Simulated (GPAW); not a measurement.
## CaCu2S2: what the settings do to the optical spectrum

How far do the settings move the optical read-outs of CaCu2S2?

Main program and level: GPAW 26.7.0; DFT, PBE, plane-wave PAW (GPAW data sets), scalar-relativistic, RPA, optical limit.

Report form: the programs' logs are mostly left out.

**1. Starting point**

Symmetry: P-3m1, No. 164, trigonal system. Conventional cell: a = 3.940 Å, b = 3.940 Å, c = 6.523 Å, α = 90.00°, β = 90.00°, γ = 120.00°. Nearest to Cu lie 4 S at 2.41 Å. Nearest to Ca lie 6 S at 2.81 Å. S has 4 Cu at 2.41 Å and 3 Ca at 2.81 Å nearest. Farther neighbours and most contacts between anions are not listed.

As a file:

```
Cu Ca S
1.0
     3.94000    0.00000    0.00000
    -1.97000    3.41214    0.00000
     0.00000    0.00000    6.52300
Cu Ca S
2 1 2
Direct
  0.66667 0.33333 0.62351
  0.33333 0.66667 0.37649
  0.00000 0.00000 0.00000
  0.66667 0.33333 0.25370
  0.33333 0.66667 0.74630
```

**2. Ground state**

First the ground state: is it a metal or has it a gap?

This step: DFT, PBE, plane-wave PAW (GPAW data sets), scalar-relativistic, ground state (GPAW 26.7.0).

The input, gs.py:

```python
from ase import Atoms
from ase.dft.bandgap import bandgap
from gpaw import GPAW, PW, FermiDirac

atoms = Atoms(['Cu', 'Cu', 'Ca', 'S', 'S'],
              cell=[[3.939999960600, 0.000000000000, 0.000000000000],
                    [-1.969999980300, 3.412140056800, 0.000000000000],
                    [0.000000000000, 0.000000000000, 6.523000000000]],
              scaled_positions=[[0.666666666700, 0.333333333300, 0.623510000000],
                                [0.333333333300, 0.666666666700, 0.376490000000],
                                [0.000000000000, 0.000000000000, 0.000000000000],
                                [0.666666666700, 0.333333333300, 0.253700000000],
                                [0.333333333300, 0.666666666700, 0.746300000000]],
              pbc=[True, True, True])
atoms.calc = GPAW(mode=PW(500), xc='PBE', kpts={'size': (9, 9, 4), 'gamma': True},
                  occupations=FermiDirac(0.05), maxiter=150, txt='gs.txt')
print('energy (eV)', atoms.get_potential_energy())
print('Fermi level (eV)', atoms.calc.get_fermi_level())
print('valence electrons', atoms.calc.get_number_of_electrons())
print('gap (eV)', bandgap(atoms.calc, output=None)[0])
print('direct gap (eV)', bandgap(atoms.calc, direct=True, output=None)[0])
atoms.calc.write('gs.gpw')
```

The run is started by

```
> OMP_NUM_THREADS=1 python gs.py
```

The job ended after 54 s (1 thread of Arm Neoverse V2, shared host; peak memory 0.22 GiB).

Read-outs, printed or worked out from the files:

| Item | Value |
| --- | --- |
| energy | -22.22 eV |
| Fermi energy | 7.126 eV |
| gap on the k-mesh | 1.088 eV |
| direct gap on the mesh | 1.088 eV |
| electrons | 44 |

There is a gap, 1.09 eV on this mesh (points off the mesh can give less), so no carriers' term is needed.

**3. Bands for the response**

The response needs many more empty bands than the density does.

This step: DFT, PBE, plane-wave PAW (GPAW data sets), scalar-relativistic, bands at fixed density (GPAW 26.7.0).

The input, nscf.py:

```python
from ase.dft.bandgap import bandgap
from gpaw import GPAW, FermiDirac

calc = GPAW('gs.gpw').fixed_density(kpts={'size': (9, 9, 5), 'gamma': True}, nbands=91, convergence={'bands': 85},
                                    occupations=FermiDirac(0.001), txt='nscf.txt')
print('gap (eV)', bandgap(calc, output=None)[0])
print('direct gap (eV)', bandgap(calc, direct=True, output=None)[0])
print('top band over the Fermi level (eV)', min(calc.get_eigenvalues(kpt=k)[84] for k in range(len(calc.get_ibz_k_points()))) - calc.get_fermi_level())
calc.write('full.gpw', mode='all')
```

The run is started by

```
> OMP_NUM_THREADS=1 python nscf.py
```

Elapsed: 5 min, on 1 thread; peak memory 0.36 GiB.

**4. Dielectric function, RPA**

Transitions between filled and empty bands, summed over the zone, give the optical response, so mesh, band count and broadening shape it.

The induced potential is part of this response.

This step: DFT, PBE, plane-wave PAW (GPAW data sets), scalar-relativistic, RPA, optical limit (GPAW 26.7.0).

The input, df.py:

```python
from gpaw.response.df import DielectricFunction

df = DielectricFunction('full.gpw', frequencies={'type': 'nonlinear', 'domega0': 0.03, 'omega2': 8},
                        ecut=50,
                        eta=0.15,
                        nbands=85,
                        txt='df.txt')
for direction in ['x', 'z']:
    df.get_dielectric_function(xc='RPA', direction=direction, filename=f'df_{direction}.csv')
```

The run is started by

```
> OMP_NUM_THREADS=1 python df.py
```

It took 44 s on 1 thread; peak memory 0.39 GiB.

Numbers from this step:

- electronic dielectric constant ε∞, mean over x, y and z (by symmetry where fewer were run): 8.031

The Im ε has structure finer than the step of the table below, so its rows give means over 0.5 eV, whole bins alone (the curve runs from 0 to 14.0 eV). Peaks (eV: height): E ∥ x 3.59: 8.62, 6.93: 6.74; E ∥ z 3.14: 9.88, 7.04: 6.80.

Sum at mesh points, not converged in k; values under the direct gap are tails of Lorentzian lines. The Im ε by photon energy; means over each step:

```
photon energy (eV)  E ∥ x  E ∥ z
               0.5  0.138  0.109
               1.0  0.736  0.521
               1.5   1.18   1.35
               2.0   2.24   1.81
               2.5   4.46   3.86
               3.0   6.61   8.73
               3.5   7.88   8.19
               4.0   6.96   6.76
               4.5   6.51   6.41
               5.0   5.51   5.84
               5.5   4.74   5.20
               6.0   5.71   5.18
               6.5   6.53   5.31
               7.0   6.65   6.46
               7.5   5.35   5.04
               8.0   5.32   4.70
               8.5   4.86   4.63
               9.0   4.41   3.82
               9.5   3.06   3.33
              10.0   2.22   2.37
              10.5   1.96   2.09
              11.0   1.69   1.80
              11.5   1.67   1.87
              12.0   1.63   1.75
              12.5   1.48   1.60
              13.0   1.28   1.49
              13.5   1.10   1.24
```

**5. Scissors of 0.4 eV**

The gap is opened by hand; the transitions move up and the static response falls.

df.py, as its differences from that of step 4:

```diff
@@ -6,2 +6,3 @@
                         nbands=85,
+                        eshift=0.4,
                         txt='df.txt')
```

The run is started by

```
> OMP_NUM_THREADS=1 python df.py
```

Run time: 44 s. Hardware: 1 thread; peak memory 0.39 GiB.

Read-outs, printed or worked out from the files:

* electronic dielectric constant ε∞, mean over x, y and z (by symmetry where fewer were run): 7.404
* main peak of Im epsilon, first axis: 4.011 eV

The runs together, line E ∥ x. The Im ε, E ∥ x by photon energy; read off at these points:

```
photon energy (eV)  base run  scissors of 0.4 eV
              0.00         0                   0
              0.50     0.126              0.0679
              1.00     0.858               0.198
              1.50     0.944                1.12
              2.00      2.18                1.45
              2.50      4.53                2.39
              3.00      6.59                5.41
              3.50      8.02                6.72
              3.59      8.61                6.87
              4.00      6.66                8.61
              4.50      6.47                6.66
              5.00      5.51                6.55
              5.50      4.72                5.10
              6.00      5.67                4.77
              6.50      6.63                5.96
              6.93      6.74                6.65
              7.00      6.74                6.65
              7.32      5.72                6.75
              7.50      5.07                6.71
              8.00      5.37                5.16
              8.50      4.79                5.23
              9.00      4.48                4.74
              9.50      2.99                4.30
             10.00      2.18                2.79
             10.50      1.97                2.14
             11.00      1.65                1.94
             11.50      1.69                1.62
             12.00      1.64                1.68
             12.50      1.49                1.64
             13.00      1.28                1.43
             13.50      1.07                1.28
```

ε∞ goes from 8.03 to 7.40, at about the same cost with the bands' step included (this step alone took 44 s, against 44 s).

**6. Scissors of 0.8 eV**

df.py, as its differences from that of step 5:

```diff
@@ -6,3 +6,3 @@
                         nbands=85,
-                        eshift=0.4,
+                        eshift=0.8,
                         txt='df.txt')
```

The run is started by

```
> OMP_NUM_THREADS=1 python df.py
```

Wall time 44 s (1 thread); peak memory 0.39 GiB.

Read-outs, printed or worked out from the files:

- electronic dielectric constant ε∞, mean over x, y and z (by symmetry where fewer were run): 6.904
- main peak of Im epsilon, first axis: 4.411 eV

The runs together, line E ∥ x. The Im ε, E ∥ x by photon energy; read off at these points:

```
photon energy (eV)  base run  scissors of 0.8 eV
             0.000         0                   0
             0.250    0.0543              0.0213
             0.500     0.126              0.0444
             0.750     0.273              0.0714
             1.000     0.858               0.107
             1.250     0.773               0.161
             1.500     0.944               0.274
             1.750      2.16               0.705
             2.000      2.18               0.918
             2.250      2.90               0.838
             2.500      4.53                2.10
             2.750      5.90                2.03
             3.000      6.59                2.70
             3.250      7.01                4.02
             3.500      8.02                5.74
             3.594      8.62                6.21
             3.750      7.94                6.65
             4.000      6.66                6.91
             4.250      6.62                7.68
             4.425      6.47                8.65
             4.500      6.47                8.28
             4.750      6.39                6.87
             5.000      5.51                6.70
             5.250      4.68                6.49
             5.500      4.72                6.51
             5.750      5.15                5.73
             6.000      5.67                4.80
             6.250      6.16                4.69
             6.500      6.63                4.97
             6.750      6.69                5.60
             6.930      6.74                6.04
             7.000      6.74                6.13
             7.250      6.15                6.60
             7.500      5.07                6.70
             7.750      5.38                6.76
             8.000      5.37                6.43
             8.250      5.11                5.17
             8.500      4.79                5.33
             8.750      4.75                5.44
             9.000      4.48                5.16
             9.250      3.79                4.88
             9.500      2.99                4.77
             9.750      2.53                4.58
            10.000      2.18                4.00
            10.250      2.05                3.16
            10.500      1.97                2.63
            10.750      1.85                2.23
            11.000      1.65                2.10
            11.250      1.64                1.99
            11.500      1.69                1.89
            11.750      1.65                1.71
            12.000      1.64                1.63
            12.250      1.59                1.70
            12.500      1.49                1.67
            12.750      1.33                1.65
            13.000      1.28                1.62
            13.250      1.22                1.52
            13.500      1.07                1.38
            13.750      1.05                1.30
```

ε∞ goes from 8.03 to 6.90, at about the same cost with the bands' step included (this step alone took 44 s, against 44 s).

**7. Scissors of 1.2 eV**

df.py, as its differences from that of step 6:

```diff
@@ -6,3 +6,3 @@
                         nbands=85,
-                        eshift=0.8,
+                        eshift=1.2,
                         txt='df.txt')
```

The run is started by

```
> OMP_NUM_THREADS=1 python df.py
```

Wall time 44 s (1 thread); peak memory 0.39 GiB.

Numbers from this step:

* electronic dielectric constant ε∞, mean over x, y and z (by symmetry where fewer were run): 6.493
* main peak of Im epsilon, first axis: 4.811 eV

The runs together, line E ∥ x. Im ε, E ∥ x against photon energy; read off at these points:

```
photon energy (eV)  base run  scissors of 1.2 eV
              0.00         0                   0
              0.50     0.126              0.0317
              1.00     0.858              0.0713
              1.50     0.944               0.138
              2.00      2.18               0.381
              2.50      4.53               0.750
              3.00      6.59                2.08
              3.50      8.02                3.11
              3.59      8.61                3.51
              4.00      6.66                6.26
              4.50      6.47                7.20
              4.79      6.27                8.64
              5.00      5.51                7.70
              5.50      4.72                6.60
              6.00      5.67                6.27
              6.50      6.63                4.63
              6.93      6.74                5.09
              7.00      6.74                5.35
              7.50      5.07                6.26
              8.00      5.37                6.74
              8.09      5.23                6.77
              8.50      4.79                5.87
              9.00      4.48                5.45
              9.50      2.99                5.10
             10.00      2.18                4.76
             10.50      1.97                3.64
             11.00      1.65                2.47
             11.50      1.69                2.05
             12.00      1.64                1.84
             12.50      1.49                1.67
             13.00      1.28                1.66
             13.50      1.07                1.60
```

ε∞ goes from 8.03 to 6.49, at about the same cost with the bands' step included (this step alone took 44 s, against 44 s).

The most distinct maxima of the Im ε, E ∥ x (base run) lie at 3.59 and 6.93 eV, the highest at 3.59 eV. 

**8. Scissors of 1.6 eV**

A scissors shift moves all empty bands up rigidly, as a cheap stand-in for the quasiparticle correction.

df.py, as its differences from that of step 7:

```diff
@@ -6,3 +6,3 @@
                         nbands=85,
-                        eshift=1.2,
+                        eshift=1.6,
                         txt='df.txt')
```

The run is started by

```
> OMP_NUM_THREADS=1 python df.py
```

Wall time 44 s (1 thread); peak memory 0.39 GiB.

Numbers from this step:

* electronic dielectric constant ε∞, mean over x, y and z (by symmetry where fewer were run): 6.144
* main peak of Im epsilon, first axis: 5.212 eV

[end of part 1 of 2]

[Machine, clock and banner lines and Python warnings are left out of the logs.]

[Logs are printed without paths, hosts, clocks, repeated set-up lines and the standing remarks that a program may print on its own settings, such as how far it seeks lower states.]

[Hosts, paths, dates, database ids (printed as entryN), source tags and the programs' standing remarks are cut or masked in the printed files.]
